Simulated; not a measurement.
# The vacancy V_Li in LiMgVO4 (Cmcm) at charge −1, part 2 of 2

Aim: the structure, spin and electronic states of V_Li in LiMgVO4 (Cmcm) with charge −1. The model is a cell of 56 host atoms with 1 Li taken out.

Plane-wave PAW DFT, PBEsol; relaxation and single points of a defect supercell at fixed charge in a uniform background.

So far: The structure; Relaxation, PBEsol.

## Step 3: Levels and charges at this geometry

Level of this step: plane-wave PAW DFT, PBEsol; single point of a charged defect supercell on the structure relaxed with PBEsol.

The relaxed structure is kept and the sampling changed to a 2×2×2 shifted mesh. This run also reports how far each state near the gap is spread.

The sampling is now a 2×2×2 shifted mesh.

Input file qm1.point/input.yaml:

```yaml
crystal:
  checkpoint: "../qm1.relax.run"
  host: checkpoint
total_charge: -1
basis:
  ecutwfc: 420
  xc_grid: 2
hamiltonian:
  xc: pbesol
kpoints:
  mp_grid: { grid: [2, 2, 2], shift: [0.5, 0.5, 0.5] }
scf:
  occupations: { method: fermi_dirac, width: 0.01 }
  max_iter: 80
output:
  forces: true
  eigenvalues: true
  charged_corrections:
    epsilon: [3.63, 3.69, 3.6]
    static_epsilon: [12.15, 8.58, 7.38]
    defect_position: [0.543823, 0.706177, 0.293823]
  eigenstates: { localisation: true }
  populations: true
  band_densities: [{ bands: [v1, v1] }, { bands: [c1, c1] }]
  write_density: true
  write_potential: true
  volumetric_format: npy
checkpoint:
  read: "../qm1.relax.run"
  write: "../qm1.point.run"
  compress: false
  write_wavefunctions: false
  write_every: 100000
```

Command:

```
dft run input.yaml --threads 4 --pin off --max-ram 7536MiB --backend cpu --events-out ev --progress --plain --runs-dir out
```

Numbers of over 12 decimals in the logs are rounded to 6 here.

What it wrote:

```text
[...]
crystal.checkpoint: the structure is that of <dir>, a `relax` run, at its step 6: its result, under pbesol at a charge of -1 e; 55 atoms read, 0 with a starting moment; crystal.structure_sha256 for this input is
[...]
Crystal: 55 atoms, lattice volume = 599.453 Å³
Basis set: ecut = 420 eV, 11639 PW (Γ), exchange–correlation on 144×120×144 points (8 copies of the dense FFT grid, shifted against one another)
Bands: 254, of which v1, the nominal top of the filled ones, is band 199 counted from 1 (198 counted from 0)
Symmetry: 1 space group operations
[...]
k-points: 4 of 8 (time reversal used)
[...]
SCF iter   7: F=-57798.224367 eV  HF=-57798.224367 eV  |F-HF|=7.76e-9  |Δ(HF+E_count)|=   5.00e-8  Δρ=2.52e-6  dr2=4.36e-8  ethr=2.51e-11  ⟨swp⟩=6.5  Hψ=5722  notcnv=0
SCF 1 converged in 7 iterations: F = -57798.224367 eV  dr2 = 4.36e-8
[...]
SCF converged after 7 iterations
Free energy (F): -57798.224367 eV
[...]
Internal energy: -57798.224367 eV  (E = F + TS)
E sigma→0 (E₀):  -57798.224367 eV
Fermi energy:    6.853763 eV
[...]
--- Forces (eV/Å), atoms counted from 1 ---
  atom   1  Li     0.00305240    -0.00357363    -0.00074108
  atom   2  Li     0.00243295    -0.00299596     0.00008136
  [... 14 atoms left out ...]
  atom  17  V      0.00447947    -0.01192334    -0.01202251
  atom  18  V      0.01449064    -0.00758987     0.00119861
  [... 3 atoms left out ...]
  atom  22  V     -0.01372307     0.02126519     0.00268556
  [... 1 atom left out ...]
  atom  24  O     -0.00353033     0.01452109    -0.00139155
  [... 3 atoms left out ...]
  atom  28  O     -0.00577673    -0.00338307     0.00280357
  [... 1 atom left out ...]
  atom  30  O      0.00426830    -0.01148004     0.00183258
  [... 5 atoms left out ...]
  atom  36  O      0.00292150    -0.00576826     0.01494115
  [... 13 atoms left out ...]
  atom  50  O      0.01096297    -0.00601810    -0.00572321
  atom  51  O      0.00110102    -0.01556047    -0.00388275
  [... 2 atoms left out ...]
  atom  54  O     -0.00514074     0.00844892     0.00359215
  [... 1 atom left out ...]
  max |Σ_I F_I| component: 3.93e-5 eV/Å
[...]
F Makov-Payne    = n/a  (the rows are of the electrons' constant alone; dft place-levels tells what screens the charge)
[...]
--- Band table (eV) ---
[...]
[... further k-points left out ...]
--- Löwdin populations: 55 sites ---
  site symbol       q [e]
     0     Li      2.2937
     1     Li      2.2947
  [... 14 atoms left out ...]
    16      V     11.7189
    17      V     11.7190
  [... 3 atoms left out ...]
    21      V     11.6943
  [... 1 atom left out ...]
    23      O      6.6749
  [... 3 atoms left out ...]
    27      O      6.9097
  [... 1 atom left out ...]
    29      O      6.8860
  [... 5 atoms left out ...]
    35      O      6.7676
  [... 13 atoms left out ...]
    49      O      6.9102
    50      O      6.8862
  [... 2 atoms left out ...]
    53      O      6.6746
  [... 1 atom left out ...]
  spilling = 0.005507 (of n_electrons = 398.000000)
--- Band densities, each state counted as filled ---
  window                                       electrons  max residual (eV)  cut levels
  bands: [v1, v1]                               2.000000             1.1e-9           0
  bands: [c1, c1]                               2.000000             1.6e-5           0
```

Elapsed: 44 s, on 4 threads of Arm Neoverse V1, shared host; peak memory 2.9 GiB.

Reading the cycles: dr2 is the Hartree energy of the density residual (eV), the measure of convergence; HF is the Harris–Foulkes estimate of the energy, which meets the free energy F at convergence.

Under PBEsol at a 2×2×2 shifted mesh the largest force component on this structure is 0.02 eV/Å.

From eigenstates.tsv, first k-point; energies on the run's zero. The participation number counts the atoms that a state is spread over, of 55; bands count from 0.

```csv
spin,band,energy (eV),occupation,participation,largest share on,share
both,193,4.679,2.00,26.3,O37,0.07
both,194,4.703,2.00,25.7,O24,0.08
both,195,4.803,2.00,23.6,O55,0.08
both,196,4.990,2.00,26.7,O38,0.08
both,197,5.032,2.00,21.4,O51,0.10
both,198,5.093,2.00,9.9,O30,0.20
both,199,8.608,0.00,11.3,V23,0.14
both,200,8.744,0.00,10.8,V19,0.15
both,201,8.751,0.00,9.6,V21,0.24
both,202,8.780,0.00,6.6,V21,0.34
both,203,8.799,0.00,8.8,V23,0.24
```

Under PBEsol at the first k-point of a 2×2×2 shifted mesh, the highest filled state is spread over 10 of 55 atoms, and the lowest empty one, 3.52 eV above it, is spread over 11 of 55 atoms.

Valence electrons by atom (Löwdin), nearest atoms first, with the excess over far atoms of the same element, which can also hold differences between inequivalent host sites (the log counts sites from 0):

```csv
atom,distance from the centre (Å),electrons,excess
O24,2.03,6.675,-0.167
O54,2.03,6.675,-0.167
O51,2.21,6.886,0.045
O30,2.21,6.886,0.044
V22,2.61,11.694,-0.018
O28,3.11,6.910,0.068
O50,3.11,6.910,0.068
V17,3.14,11.719,0.007
```

Smooth density of the highest filled band in the ac plane at fractional y = 0.706, through the centre, with atoms of Li and Mg and O within 0.45 Å of it.

Ten steps, logarithmic in the rise over the least value, from '0' (0.00 Å⁻³) to '9' (0.41 Å⁻³), each cell a mean:
```
210000000000000111000001100001
011000001100000000000001210000
000000001110000000000000110000
000000000011000000000000000000
000000000000000000000000000000
000000000000000000000000000000
000000000001111000000000000000
000000000001233210000000000000
000000000000256531000000000000
000000000001147874100000000000
100000000001356997410000000000
110000000000258987520011100011
110000011000136896320023320001
000000011110013566410013442000
000000001110000134320002343100
000000000000000001110000111100
000000000000000000000000000000
000000000000000000000000000000
000000000000000000000000000000
000000000000000000000000000000
000000000000000000000000000000
000000000000000000000000000000
000000000000001110000000000012
200000000000001121000000000012
```
Columns run along a (10.6 Å), rows up along c (10.2 Å). Atoms in or near the plane, at fractional coordinates: Li at (0.55, 0.79), Mg at (0.25, 0.25), Mg at (0.25, 0.75), O at (0.99, 0.49), O at (0.99, 0.99), O at (0.51, 0.01), O at (0.51, 0.52).

Smooth density of the lowest empty band in the ac plane at fractional y = 0.706, through the centre, with atoms of Li and Mg and O within 0.45 Å of it.

Ten steps, logarithmic in the rise over the least value, from '0' (0.00 × 1e-2 Å⁻³) to '9' (1.86 × 1e-2 Å⁻³), each cell a mean:
```
431122320234457994367520000013
332012343255545675346631221001
122102355356654442353442565310
001101245535654321144211477641
100110123432454453112200157753
310001122232133345321000024554
322101112112101212333100002444
333210111000100012333310001344
433321011100011001233321001345
654322001110012210112221000367
875432100111012431001110000158
886432100000012332110000000356
864432100000001220011000000258
885211110010000000001100110136
676520110011100000010110121013
356542000011100000000000012101
134554211000100000000000001100
012454322111100000000000000000
001134422123220000000000000000
011112332113442000000000000000
111210122201455300000000000011
221221001221258731111000000022
432222100233447982432110000013
432222210123468985565311000013
```
Columns run along a (10.6 Å), rows up along c (10.2 Å). Atoms in or near the plane, at fractional coordinates: Li at (0.55, 0.79), Mg at (0.25, 0.25), Mg at (0.25, 0.75), O at (0.99, 0.49), O at (0.99, 0.99), O at (0.51, 0.01), O at (0.51, 0.52).

Electrostatic potential energy in the ac plane at fractional y = 0.706, through the centre, with atoms of Li and Mg and O within 0.45 Å of it. With pseudopotentials it is smooth inside the atoms' cores, unlike the true potential.

Ten even steps from '_' (-30 eV) to '@' (13 eV), each cell a mean:
```
....**@@@@@@@@@@@@@@@@@@@@@@##--____**##%%@@@@@@@@@@@@@@%%++
##++**%%%%@@@@@@%%%%%%@@@@%%%%%%**++######%%%%@@%%%%@@@@@@@@
@@@@%%%%%%##%%%%%%****%%%%%%####%%%%%%%%%%%%%%%%%%##%%@@@@@@
@@@@@@%%##**++**##%%####%%%%++--==##%%%%%%%%%%%%@@%%%%%%@@@@
@@@@@@%%##++..__--##%%%%@@%%**::__--##%%@@%%%%@@@@@@%%%%%%%%
%%@@@@@@%%**::____::##%%@@@@%%++....==##%%@@@@@@@@@@%%%%####
##%%@@@@@@%%**::____==##%%@@@@%%**====##%%@@@@@@@@@@@@%%##**
####%%@@@@@@%%##==::==##%%@@@@@@@@%%##%%%%@@@@@@@@@@@@@@%%##
%%%%%%@@@@@@@@@@%%######%%%%@@@@@@@@@@@@@@@@@@@@@@@@@@@@@@%%
@@@@%%@@@@@@@@@@@@@@%%%%%%**--++%%@@@@@@@@@@@@@@@@@@@@@@%%%%
**@@@@@@@@@@@@@@@@@@@@@@@@**..__::##@@@@@@@@@@@@@@@@@@%%++--
__++@@@@@@@@@@@@@@@@@@@@@@@@==____::##%%@@@@@@@@@@@@@@%%**..
....**@@@@@@@@@@@@@@@@@@@@@@@@**....**%%%%@@@@@@@@@@@@@@%%++
##++##%%%%@@@@@@%%%%@@@@@@@@@@@@%%########%%@@@@%%%%@@@@@@@@
@@@@%%%%%%##%%%%%%##%%@@@@@@@@@@@@@@@@%%%%%%%%@@%%##%%@@@@@@
@@@@@@%%##**++**##%%%%%%@@@@@@@@@@@@@@@@%%%%%%%%@@%%%%%%@@@@
@@@@@@%%##++..__--##%%@@@@@@@@@@@@@@@@@@@@@@%%@@@@@@%%%%%%%%
%%@@@@@@%%##::____::**%%@@@@@@@@@@@@@@@@@@@@@@@@@@@@%%%%####
##%%@@@@@@%%**::____==##@@@@@@@@@@@@@@@@@@@@@@@@@@@@@@%%##**
####%%@@@@@@%%##==--==##%%@@@@@@@@@@@@@@@@@@@@@@@@@@@@@@%%##
%%%%%%@@@@@@@@@@%%######%%%%@@@@@@@@@@@@@@@@@@@@@@@@@@@@@@%%
@@@@@@@@@@@@@@@@@@%%%%%%%%##**##@@@@@@@@@@@@@@@@@@@@@@@@%%%%
**@@@@@@@@@@@@@@@@@@@@@@@@++....==%%@@@@@@@@@@@@@@@@@@%%++==
__++@@@@@@@@@@@@@@@@@@@@@@%%::____==%%%%@@@@@@@@@@@@@@@@**..
```
Columns run along a (10.6 Å; values clipped at the 3rd and 97th percentile), rows up along c (10.2 Å). Atoms in or near the plane, at fractional coordinates: Li at (0.55, 0.79), Mg at (0.25, 0.25), Mg at (0.25, 0.75), O at (0.99, 0.49), O at (0.99, 0.99), O at (0.51, 0.01), O at (0.51, 0.52).

From the caveats of place-levels on the PBEsol run of this state at a 2×2×2 shifted mesh, each cut to its opening words:

- charge −1: it parts from the run at its places by a charge that spreads by about 2.4 Å along one vector (1.3 Å or more is wide), by its potential at epsilon [3.63, 3.69, [...]
- charge −1: its displacements don't fall off away from the defect: farther atoms stand 0.054 Å off the host's places

## Step 4: Results

```yaml
charge: −1
total_moment: none, the run has no spin polarisation
energy_gained_in_the_first_finished_relaxation_of_this_state_as_set_up: 1.75 eV, from the randomly displaced start
largest_displacement_from_the_ideal_sites: 0.13 Å
atoms_nearest_to_the_centre: O 2.03, O 2.03, O 2.21, O 2.21, V 2.61, O 3.11, O 3.11, V 3.14, V 3.14 Å
highest_filled_state_at_the_first_k_point: spread over 10 of 55 atoms
lowest_empty_state_at_the_first_k_point: 3.52 eV above it, spread over 11 of 55 atoms
```

What this shows: At charge −1 the cell relaxes by 1.75 eV from its start (a figure that depends in part on that start) in its first finished relaxation; after the last one (PBEsol) atoms stand up to 0.13 Å from the ideal sites; at the first k-point the highest filled state is spread over 10 of 55 atoms and the lowest empty one lies 3.52 eV above it. place-levels (PBEsol) holds charge −1 at 0 μB, and puts (0/−1) at 0.05 eV above the valence top, with a gap of 3.41 eV. The energy fell by 1.750 eV from the randomly displaced start; against the sites as typed, O51 ends farthest off, by 0.13 Å, once the mean shift is taken out. Against a neutral run at the same places, place-levels reads the difference in charge as wide (2.42 Å where it is widest against the cell, wide from 1.30 Å); the carrier so read can be that of either run. Keep in mind: the images are only 8.4 Å apart; PBEsol makes the gap too small and tends to spread out bound carriers.

[Logs are printed without paths, hosts, clocks, repeated set-up lines and the standing remarks that a program may print on its own settings, such as how far it seeks lower states.]

[Hosts, paths, dates, database ids (printed as entryN), source tags and the programs' standing remarks are cut or masked in the printed files.]

[A defect's name tells the site on which it was built; relaxed atoms can leave that site.]

[For some hosts the program warned that the k-mesh of the response run may be too coarse for force constants and the static dielectric constant; such warnings are not shown here.]
